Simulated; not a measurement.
# Collinear magnetic orders of CrSiTe3

Wanted: the moments of CrSiTe3 and the energy of each order that was tried.

Program: an electronic-structure code. Level of theory: PBEsol; plane-wave spin-polarised DFT, collinear, default PAW files, self-consistent single point. Results are calculated unless marked as measured.

**Measured values to reproduce.**

For Cr2Si2Te6, rhombohedral van der Waals layered (self-flux-grown single crystal, 2 K), “Spin-phonon scattering-induced low thermal conductivity in a van der Waals layered ferromagnet Cr2Si2Te6” (2023, arxiv:2305.13268) gives, by isothermal magnetization (VSM): moment (saturation moment per Cr, field out of plane) about 2.8 μB [saturation magnetization in applied out-of-plane field, not a zero-field ordered moment …].

## Step 1: Set-up

It takes space group R-3 (No. 148, trigonal). Conventional cell: a = 6.831 Å, b = 6.831 Å, c = 21.773 Å, α = 90.00°, β = 90.00°, γ = 120.00°. Nearest to Cr lie 6 Te at 2.79 to 2.80 Å. Nearest to Si lie 1 Si at 2.27 Å and 3 Te at 2.53 Å. Te has 1 Si at 2.53 Å and 2 Cr at 2.79 to 2.80 Å nearest. Farther neighbours and most contacts between anions are not listed.

## Step 2: Run 1 (ferro ++)

The first start has every moment pointing the same way.

Contents of input.yaml:

```yaml
crystal:
  lattice:
    - [3.4152614328, 1.9718021076, 7.2576780084]
    - [-3.4152614328, 1.9718021076, 7.2576780084]
    - [0.0, -3.9436042152, 7.2576780084]
  atoms:
    - { symbol: Cr, position: [0.6661873, 0.6661873, 0.6661873], spin: 3.0 }
    - { symbol: Cr, position: [0.3338127, 0.3338127, 0.3338127], spin: 3.0 }
    - { symbol: Si, position: [0.05220242, 0.05220242, 0.05220242] }
    - { symbol: Si, position: [0.94779758, 0.94779758, 0.94779758] }
    - { symbol: Te, position: [0.72118351, 0.07765044, 0.43974779] }
    - { symbol: Te, position: [0.43974779, 0.72118351, 0.07765044] }
    - { symbol: Te, position: [0.07765044, 0.43974779, 0.72118351] }
    - { symbol: Te, position: [0.92234956, 0.56025221, 0.27881649] }
    - { symbol: Te, position: [0.56025221, 0.27881649, 0.92234956] }
    - { symbol: Te, position: [0.27881649, 0.92234956, 0.56025221] }
magnetization:
  spin_polarized: true
kpoints:
  mp_grid: { grid: [6, 6, 6] }
hamiltonian:
  xc: pbesol
scf:
  occupations: { method: fermi_dirac, width: 0.05 }
  lower_state_search: "off"
checkpoint:
  write: ground.run
  compress: false
  write_wavefunctions: false
  write_every: 100000
```

Command:

```console
> dft run input.yaml --threads 8 --pin off --max-ram 15360MiB --backend cpu --events-out ev --progress --plain --runs-dir out
```

Numbers of over 12 decimals in the logs are rounded to 6 here.

Output:

```text
Engine: dft, aarch64-unknown-linux-gnu
Pseudopotentials: kind: paw
Pseudopotential: Cr, paw, valence charge 14, recommended cutoff 420 eV (normal), Cr.paw
Pseudopotential: Si, paw, valence charge 4, recommended cutoff 420 eV (normal), Si.paw
Pseudopotential: Te, paw, valence charge 16, recommended cutoff 420 eV (normal), Te.paw
Functional definition: PBEsol
  exchange = pbesol_x
  correlation = pbesol_c
Crystal: 10 atoms, lattice volume = 293.249 Å³
Basis set: ecut = 420 eV, 5713 PW (Γ)
Bands: 83, of which v1, the nominal top of the filled ones, is band 66 counted from 1 (65 counted from 0)
Symmetry: 6 space group operations
Space group: R-3 (ITA 148), of the structure as read, at distance tolerance 6.6e-5 Å
Magnetic group: BNS 148.17 (UNI 1247), of the structure as read, at distance tolerance 6.6e-5 Å
k-points: 40 of 216
Non-local potential: Cr, projectors of the file, l = 0: 3, l = 1: 2, l = 2: 3, l = 3: 1
Non-local potential: Si, projectors of the file, l = 0: 2, l = 1: 2, l = 2: 2
Non-local potential: Te, projectors of the file, l = 0: 2, l = 1: 2, l = 2: 2, l = 3: 2
PAW form: soft (Blöchl's): semilocal exchange-correlation on the pseudo side does not see the compensation charge
PAW frozen core: Cr, regenerated for the run's functional, and the local potential with it (the file was generated under x = pbe(κ = 0.804, μ = 0.219515), c = pbe(β = 0.066725))
PAW frozen core: Si, regenerated for the run's functional, and the local potential with it (the file was generated under x = pbe(κ = 0.804, μ = 0.219515), c = pbe(β = 0.066725))
PAW frozen core: Te, regenerated for the run's functional, and the local potential with it (the file was generated under x = pbe(κ = 0.804, μ = 0.219515), c = pbe(β = 0.066725))
PAW one-centre angular grid: Cr, 590 points (default); XC on 64 Gauss nodes
PAW one-centre angular grid: Si, 110 points (default); XC on 64 Gauss nodes
PAW one-centre angular grid: Te, 590 points (default); XC on 64 Gauss nodes
Initial density: superposition of atomic densities (chi_scale 0.1, normalization cell)
Starting moments: Σ|m| = 6 μB on 2 of 10 sites
Initial wavefunctions: pseudopotential atomic-orbital guess
Functional: x = pbesol(κ = 0.804, μ = 0.123457), c = pbesol(β = 0.046)
SCF iter   1: F=—  HF=-49354.617962 eV  |F-HF|=—  |Δ(HF+E_count)|=         —  Δρ=5.37e-2 (↑5.37e-2 ↓3.53e-2)  dr2=2.98e1  dr2_m=3.98e-1  M=5.111 μB ∫|m|=5.851 μB  β_m=0.30  ethr=3.10e-3  ⟨swp⟩=7.6  Hψ=27221  notcnv=0  defer=13
preconditioner: auto → Kerker (q_TF=auto, 2.388 Å⁻¹)  [metal: Δε(μ)=0.005 eV  Ē_g=7.893 eV  σ=0.050 eV  W_gap=0.02  n_scr=64 (ndim 8)  ℏωp=16.2 eV  f_vac=0.045  D(μ)=6.38/eV (n_scr^D=34)]
spin=Collinear: Kerker preconditioning applied to the charge; magnetization (m = ρ↑ − ρ↓) channel mixes plain (no charge-response kernel on spin).
SCF iter   2: F=—  HF=-49351.743625 eV  |F-HF|=—  |Δ(HF+E_count)|=    2.87e0  Δρ=2.59e-2 (↑2.59e-2 ↓1.45e-2)  dr2=2.40e0  dr2_m=7.40e-1  M=5.998 μB ∫|m|=7.311 μB  β_m=0.30  ethr=3.10e-3  ⟨swp⟩=3.3  Hψ=14928  notcnv=0  defer=429
Mixer restart at iter 2: flushing history
preconditioner: auto → Resta (q_TF=auto, 2.388 Å⁻¹)  ε∞=5.7  [insulator: Δε(μ)=0.339 eV  Ē_g=7.463 eV  σ=0.050 eV  W_gap=0.93  n_scr=64 (ndim 8)  ℏωp=16.2 eV  f_vac=0.049  D(μ)=0.12/eV (n_scr^D=0)  ε∞_Penn≈5.7]
spin=Collinear: Resta preconditioning applied to the charge; magnetization (m = ρ↑ − ρ↓) channel mixes plain (no charge-response kernel on spin).
spin-set hold released at iteration 2 (the charge has settled, or the pull on large starting moments outlasts its swing): the magnetisation degrees of freedom join the quasi-Newton model from the next iteration; the mixer history was flushed
SCF iter   3: F=—  HF=-49351.594006 eV  |F-HF|=—  |Δ(HF+E_count)|=   1.50e-1  Δρ=1.49e-2 (↑1.11e-2 ↓1.49e-2)  dr2=1.07e0  dr2_m=2.52e-1  M=5.999 μB ∫|m|=7.274 μB  β_m=0.40  ethr=1.82e-3  ⟨swp⟩=2.9  Hψ=8998  notcnv=0  defer=417
SCF iter   4: F=—  HF=-49351.566091 eV  |F-HF|=—  |Δ(HF+E_count)|=   2.79e-2  Δρ=1.32e-2 (↑1.32e-2 ↓7.49e-3)  dr2=5.65e-1  dr2_m=2.02e-1  M=6.000 μB ∫|m|=7.486 μB  β_m=0.61  ethr=8.09e-4  ⟨swp⟩=2.2  Hψ=7810  notcnv=0  defer=417
SCF iter   5: F=—  HF=-49351.560521 eV  |F-HF|=—  |Δ(HF+E_count)|=   5.57e-3  Δρ=2.71e-3 (↑2.71e-3 ↓8.69e-4)  dr2=4.89e-2  dr2_m=2.94e-3  M=6.000 μB ∫|m|=7.659 μB  β_m=0.75  ethr=4.28e-4  ⟨swp⟩=3.0  Hψ=10338  notcnv=0  defer=446
SCF iter   6: F=—  HF=-49351.559024 eV  |F-HF|=—  |Δ(HF+E_count)|=   1.50e-3  Δρ=3.08e-4 (↑3.08e-4 ↓2.92e-4)  dr2=1.22e-3  dr2_m=7.67e-5  M=6.000 μB ∫|m|=7.666 μB  β_m=0.87  ethr=3.70e-5  ⟨swp⟩=2.0  Hψ=7395  notcnv=0  defer=467
SCF iter   7: F=—  HF=-49351.559906 eV  |F-HF|=—  |Δ(HF+E_count)|=   8.82e-4  Δρ=2.53e-4 (↑2.53e-4 ↓1.41e-4)  dr2=5.32e-4  dr2_m=1.32e-5  M=6.000 μB ∫|m|=7.679 μB  β_m=0.94  ethr=9.23e-7  ⟨swp⟩=2.0  Hψ=8405  notcnv=0  defer=467
SCF iter   8: F=—  HF=-49351.559990 eV  |F-HF|=—  |Δ(HF+E_count)|=   8.43e-5  Δρ=8.88e-5 (↑8.88e-5 ↓3.81e-5)  dr2=6.04e-5  dr2_m=2.03e-6  M=6.000 μB ∫|m|=7.687 μB  β_m=0.90  ethr=4.03e-7  ⟨swp⟩=2.0  Hψ=7675  notcnv=0  defer=467
SCF iter   9: F=—  HF=-49351.559886 eV  |F-HF|=—  |Δ(HF+E_count)|=   1.04e-4  Δρ=2.93e-5 (↑2.93e-5 ↓1.75e-5)  dr2=9.80e-6  dr2_m=1.10e-7  M=6.000 μB ∫|m|=7.687 μB  β_m=0.95  ethr=4.58e-8  ⟨swp⟩=2.0  Hψ=7333  notcnv=0  defer=467
SCF iter  10: F=—  HF=-49351.559887 eV  |F-HF|=—  |Δ(HF+E_count)|=   1.14e-6  Δρ=8.42e-6 (↑8.42e-6 ↓2.19e-6)  dr2=4.08e-7  dr2_m=3.75e-8  M=6.000 μB ∫|m|=7.686 μB  β_m=0.97  ethr=7.42e-9  ⟨swp⟩=2.0  Hψ=7580  notcnv=0  defer=467
SCF iter  11: F=-49351.559888 eV  HF=-49351.559888 eV  |F-HF|=4.82e-9  |Δ(HF+E_count)|=   1.06e-7  Δρ=7.52e-7 (↑7.52e-7 ↓6.93e-7)  dr2=1.20e-8  dr2_m=1.23e-10  M=6.000 μB ∫|m|=7.686 μB  ethr=7.58e-11  ⟨swp⟩=3.0  Hψ=14209  notcnv=0
SCF 1 converged in 11 iterations: F = -49351.559888 eV  dr2 = 1.20e-8
  greatest PAW one-centre occupation: 1.000 electrons in one spin orbital (limit 2), on the Cr atom at site 1 (counted from 0), in its partial waves of l = 0
SCF converged after 11 iterations
Magnetization: 5.9999 μB (69.0000 up, 63.0000 down)
Absolute magnetization: 7.6978 μB (∫|ρ↑−ρ↓|, with the PAW one-centre terms)
Spin contamination: 0.3518 ħ² per cell (⟨S²⟩ above its minimum at these occupations)
Per-site moments (μB) at R_I (Å): [(3.067187, 1.152251), (3.067187, 1.152251), (0.022761, 0.937699), (0.022761, 0.937699), (-0.066716, 1.041643), (-0.066716, 1.041643), (-0.066716, 1.041643), (-0.066716, 1.041643), (-0.066716, 1.041643), (-0.066716, 1.041643)]
Free energy (F): -49351.559888 eV
Harris-Foulkes:  -49351.559888 eV  (|F-HF|=4.82e-9)
Internal energy: -49351.559607 eV  (E = F + TS)
E sigma→0 (E₀):  -49351.559747 eV
Entropy (-TS):   -0.000281 eV (-0.028 meV/atom)
Fermi energy:    7.844120 eV
--- Per-component energies (eV) ---
  E_band       = -2221.437364
  E_kinetic    = 1845.433809
  E_local      = -13780.112449  (includes V_loc(G=0)·N_el)
  E_nonlocal   = -1625.329799
  E_hartree    = 7590.288653
  E_xc         = -1121.950162
  E_vxc        = -1067.258853  (∫ρ·V_xc dr)
  E_paw        = -30848.064213  (= ΣΔE_a)
  E_vpaw       = -2774.750575  (= ΣTr[D̂ρ^β])
  E_aug_tail   = -0.000330  (compensation charges beyond the density's cutoff)
  E_ewald      = -11414.457127
  E_core_change = 2.632012  (= ΣΔE_core)
  E_smearing   = -0.000281  (= −TS)
  E_closure    = -0.000000  (closes the sum)
  Σ components = -49351.559888   (vs F -49351.559888, Δ=0.00e0)
```

Wall time 18 s (8 threads of Arm Neoverse V2, shared host); peak memory 2.3 GiB.

Site moment by atom:

```csv
atom,site moment (μB)
Cr1,3.07
Cr2,3.07
Si3,0.02
Si4,0.02
Te5,-0.07
Te6,-0.07
Te7,-0.07
Te8,-0.07
Te9,-0.07
Te10,-0.07
```

The run ends ferromagnetic, with moments up to 3.07 μB.

## Step 3: Order 2, typed as antiferro +−

Opposed moments come next; the k mesh has the same density, so that energies compare.

Changes to input.yaml since step 2:

```diff
@@ -7,3 +7,3 @@
     - { symbol: Cr, position: [0.6661873, 0.6661873, 0.6661873], spin: 3.0 }
-    - { symbol: Cr, position: [0.3338127, 0.3338127, 0.3338127], spin: 3.0 }
+    - { symbol: Cr, position: [0.3338127, 0.3338127, 0.3338127], spin: -3.0 }
     - { symbol: Si, position: [0.05220242, 0.05220242, 0.05220242] }
@@ -30 +30,6 @@
   write_every: 100000
+output:
+  write_density: true
+  write_potential: true
+  elf: true
+  volumetric_format: npy
```

Output:

```text
[...]
Crystal: 10 atoms, lattice volume = 293.249 Å³
Basis set: ecut = 420 eV, 5713 PW (Γ)
Bands: 83, of which v1, the nominal top of the filled ones, is band 66 counted from 1 (65 counted from 0)
Symmetry: 3 space group operations
[...]
k-points: 40 of 216 (time reversal used)
[...]
Starting moments: Σ|m| = 6 μB on 2 of 10 sites
Starting magnetic order: antiferromagnet; an inversion exchanges its spin sublattices: spin-degenerate at every k-point
[...]
SCF iter   1: F=—  HF=-49354.845639 eV  |F-HF|=—  |Δ(HF+E_count)|=         —  Δρ=4.64e-2 (↑4.64e-2 ↓4.64e-2)  dr2=3.11e1  dr2_m=4.42e-1  M=-0.000 μB ∫|m|=5.699 μB  β_m=0.30  ethr=3.10e-3  ⟨swp⟩=7.0  Hψ=26744  notcnv=0  defer=37
[...]
SCF iter  13: F=-49351.511142 eV  HF=-49351.511142 eV  |F-HF|=1.08e-8  |Δ(HF+E_count)|=   7.33e-8  Δρ=1.33e-6 (↑1.33e-6 ↓8.15e-7)  dr2=1.99e-8  dr2_m=2.91e-10  M=-0.000 μB ∫|m|=7.296 μB  ethr=5.89e-11  ⟨swp⟩=1.0  Hψ=15442  notcnv=0
SCF 1 converged in 13 iterations: F = -49351.511142 eV  dr2 = 1.99e-8
[...]
SCF converged after 13 iterations
Magnetization: -0.0000 μB (66.0000 up, 66.0000 down)
Absolute magnetization: 7.3128 μB (∫|ρ↑−ρ↓|, with the PAW one-centre terms)
[...]
Per-site moments (μB) at R_I (Å): [(2.982180, 1.152251), (-2.982189, 1.152251), (-0.000205308, 0.937699), (0.000205568, 0.937699), (-0.000557529, 1.041643), (-0.000557529, 1.041643), (-0.000557529, 1.041643), (0.000558181, 1.041643), (0.000558181, 1.041643), (0.000558181, 1.041643)]
Free energy (F): -49351.511142 eV
[...]
Internal energy: -49351.511069 eV  (E = F + TS)
E sigma→0 (E₀):  -49351.511105 eV
Entropy (-TS):   -0.000073 eV (-0.007 meV/atom)
Fermi energy:    7.906401 eV
[...]
--- Band table (eV; the first three rows and the last of 80) ---
  k-point 0 ↑: bands = [... 62 lower, 6.7027, 7.1358, 7.5471, 7.5471, 8.7735, 8.7735, 9.1850, 9.4196, ... 13 higher]
  k-point 1 ↑: bands = [... 62 lower, 6.7060, 6.9562, 7.1597, 7.3479, 8.6469, 8.8126, 9.2821, 9.3473, ... 13 higher]
  k-point 2 ↑: bands = [... 62 lower, 6.6119, 6.7688, 6.9355, 7.1867, 8.5905, 8.7026, 9.0126, 9.3108, ... 13 higher]
  k-point 39 ↓: bands = [... 62 lower, 6.5727, 6.9593, 7.5266, 7.5266, 8.6462, 8.6462, 9.2096, 9.4112, ... 13 higher]
```

Wall time 38 s (8 threads); peak memory 2.2 GiB.

Site moment by atom:

```csv
atom,site moment (μB)
Cr1,2.98
Cr2,-2.98
Si3,0.00
Si4,0.00
Te5,0.00
Te6,0.00
Te7,0.00
Te8,0.00
Te9,0.00
Te10,0.00
```

The run ends antiferromagnetic, with moments up to 2.98 μB, 4.87 meV an atom above the first run in free energy.

Spin density in the ac plane of the conventional cell at fractional y = 0.000, with atoms of Cr and Si and Te within 0.2 Å of it.

Ten even steps from '0' (-2.3 e/Å³) to '9' (2.4 e/Å³), each cell a mean:
```
4444444444444444444
4444444444444444444
4444444444444444444
4444444444444444444
4444444444444444444
4444444444444444444
4444444444444444444
0244444444444444441
1344444444444444432
4444444444444444444
4444444444444444444
4444444444444444444
4444444444444444444
4444444444444444444
5544444444444444445
9755444444444444558
8654444444444444557
5444444444444444444
4444444444444444444
4444444444444444444
4444444444444444444
4444444444444444444
4444444444444444444
4444444444444444444
```
Columns run along a (6.8 Å), rows up along c (21.8 Å), edges of the conventional cell, whose origin can differ from the input's. Atoms in or near the plane, at fractional coordinates: Cr at (0.00, 0.33), Cr at (0.00, 0.67), Si at (0.00, 0.95), Si at (0.00, 0.05), Te at (0.31, 0.25), Te at (0.34, 0.59), Te at (0.36, 0.92), Te at (0.64, 0.08), Te at (0.66, 0.41), Te at (0.69, 0.75).

Valence density in the ac plane of the conventional cell at fractional y = 0.000, with atoms of Cr and Si and Te within 0.2 Å of it. It is the smooth field of the valence electrons, not physical close to the nuclei.

Values in units of 1e0 e/Å³, 13 rows by 16 columns, each cell a mean:
```
0.3 0.4 0.4 0.4 1.3 4.2 3.8 1.1 0.2 0.1 0.0 0.0 0.1 0.2 0.3 0.3
0.1 0.1 0.2 0.3 1.1 3.7 3.4 1.0 0.2 0.1 0.0 0.0 0.0 0.1 0.1 0.1
0.0 0.0 0.0 0.0 0.0 0.0 0.0 0.0 0.1 0.3 0.8 0.9 0.4 0.1 0.1 0.0
0.7 0.3 0.1 0.1 0.1 0.0 0.1 0.1 0.3 1.4 5.7 6.3 2.0 0.5 0.3 0.5
8.7 2.6 0.4 0.3 0.4 0.6 0.3 0.2 0.1 0.1 0.1 0.1 0.1 0.2 1.2 6.4
0.1 0.1 0.3 1.0 4.7 7.3 3.1 0.5 0.2 0.1 0.0 0.0 0.1 0.1 0.1 0.1
0.0 0.0 0.0 0.1 0.1 0.1 0.1 0.0 0.1 0.1 0.1 0.1 0.1 0.0 0.0 0.0
0.1 0.1 0.1 0.1 0.0 0.0 0.0 0.1 0.4 1.6 6.3 6.7 2.0 0.4 0.2 0.1
9.1 2.7 0.3 0.1 0.1 0.1 0.1 0.1 0.1 0.2 0.3 0.3 0.2 0.3 1.2 6.7
0.3 0.2 0.3 1.1 5.0 7.4 2.9 0.5 0.2 0.1 0.0 0.0 0.1 0.1 0.1 0.2
0.0 0.0 0.1 0.2 0.4 0.5 0.3 0.1 0.1 0.0 0.0 0.0 0.0 0.0 0.0 0.0
0.1 0.1 0.1 0.1 0.0 0.0 0.1 0.2 0.6 3.3 5.8 2.8 0.5 0.2 0.2 0.2
0.3 0.3 0.2 0.1 0.1 0.0 0.1 0.2 0.4 1.8 3.1 1.5 0.4 0.3 0.4 0.4
```
Columns run along a (6.8 Å), rows up along c (21.8 Å), edges of the conventional cell, whose origin can differ from the input's. Atoms in or near the plane, at fractional coordinates: Cr at (0.00, 0.33), Cr at (0.00, 0.67), Si at (0.00, 0.95), Si at (0.00, 0.05), Te at (0.31, 0.25), Te at (0.34, 0.59), Te at (0.36, 0.92), Te at (0.64, 0.08), Te at (0.66, 0.41), Te at (0.69, 0.75).

ELF in the ac plane of the conventional cell at fractional y = 0.000, with atoms of Cr and Si and Te within 0.2 Å of it. It is the smooth field of the valence electrons, not physical close to the nuclei.

Values, 13 rows by 16 columns, each cell a mean:
```
0.55 0.66 0.70 0.51 0.37 0.31 0.34 0.44 0.42 0.22 0.08 0.06 0.13 0.37 0.54 0.52
0.30 0.36 0.44 0.51 0.52 0.46 0.48 0.58 0.52 0.23 0.04 0.03 0.07 0.16 0.26 0.29
0.02 0.04 0.05 0.05 0.07 0.10 0.11 0.18 0.37 0.48 0.52 0.54 0.56 0.49 0.24 0.05
0.22 0.18 0.17 0.14 0.08 0.04 0.09 0.33 0.50 0.41 0.23 0.23 0.45 0.60 0.42 0.23
0.65 0.43 0.32 0.43 0.40 0.35 0.34 0.33 0.26 0.18 0.18 0.21 0.23 0.18 0.30 0.59
0.09 0.30 0.64 0.56 0.32 0.23 0.37 0.54 0.48 0.16 0.04 0.04 0.08 0.12 0.12 0.09
0.01 0.04 0.13 0.25 0.32 0.34 0.30 0.23 0.24 0.33 0.40 0.40 0.35 0.25 0.09 0.02
0.10 0.12 0.14 0.11 0.06 0.03 0.09 0.37 0.55 0.42 0.22 0.22 0.45 0.65 0.47 0.14
0.70 0.44 0.19 0.27 0.28 0.24 0.22 0.23 0.28 0.31 0.32 0.35 0.40 0.31 0.33 0.63
0.17 0.32 0.61 0.53 0.26 0.17 0.32 0.50 0.45 0.16 0.04 0.06 0.11 0.16 0.16 0.16
0.02 0.11 0.35 0.50 0.53 0.51 0.47 0.38 0.24 0.17 0.17 0.13 0.08 0.05 0.03 0.02
0.32 0.34 0.25 0.11 0.04 0.03 0.14 0.47 0.60 0.46 0.39 0.45 0.53 0.54 0.47 0.36
0.60 0.56 0.45 0.19 0.08 0.08 0.16 0.33 0.43 0.39 0.34 0.34 0.41 0.59 0.70 0.60
```
Columns run along a (6.8 Å), rows up along c (21.8 Å), edges of the conventional cell, whose origin can differ from the input's. Atoms in or near the plane, at fractional coordinates: Cr at (0.00, 0.33), Cr at (0.00, 0.67), Si at (0.00, 0.95), Si at (0.00, 0.05), Te at (0.31, 0.25), Te at (0.34, 0.59), Te at (0.36, 0.92), Te at (0.64, 0.08), Te at (0.66, 0.41), Te at (0.69, 0.75).

[end of part 1 of 2]

[Logs and program files are shortened in this print: banners, set-up blocks, solver, clock and traceback lines can be left out without a mark of their own.]

[Logs are printed without paths, hosts, clocks, repeated set-up lines and the standing remarks that a program may print on its own settings, such as how far it seeks lower states.]

[Hosts, paths, dates, database ids (printed as entryN), source tags and the programs' standing remarks are cut or masked in the printed files.]

[Where a cell is said to come from a database of computed structures, the database is the Materials Project.]
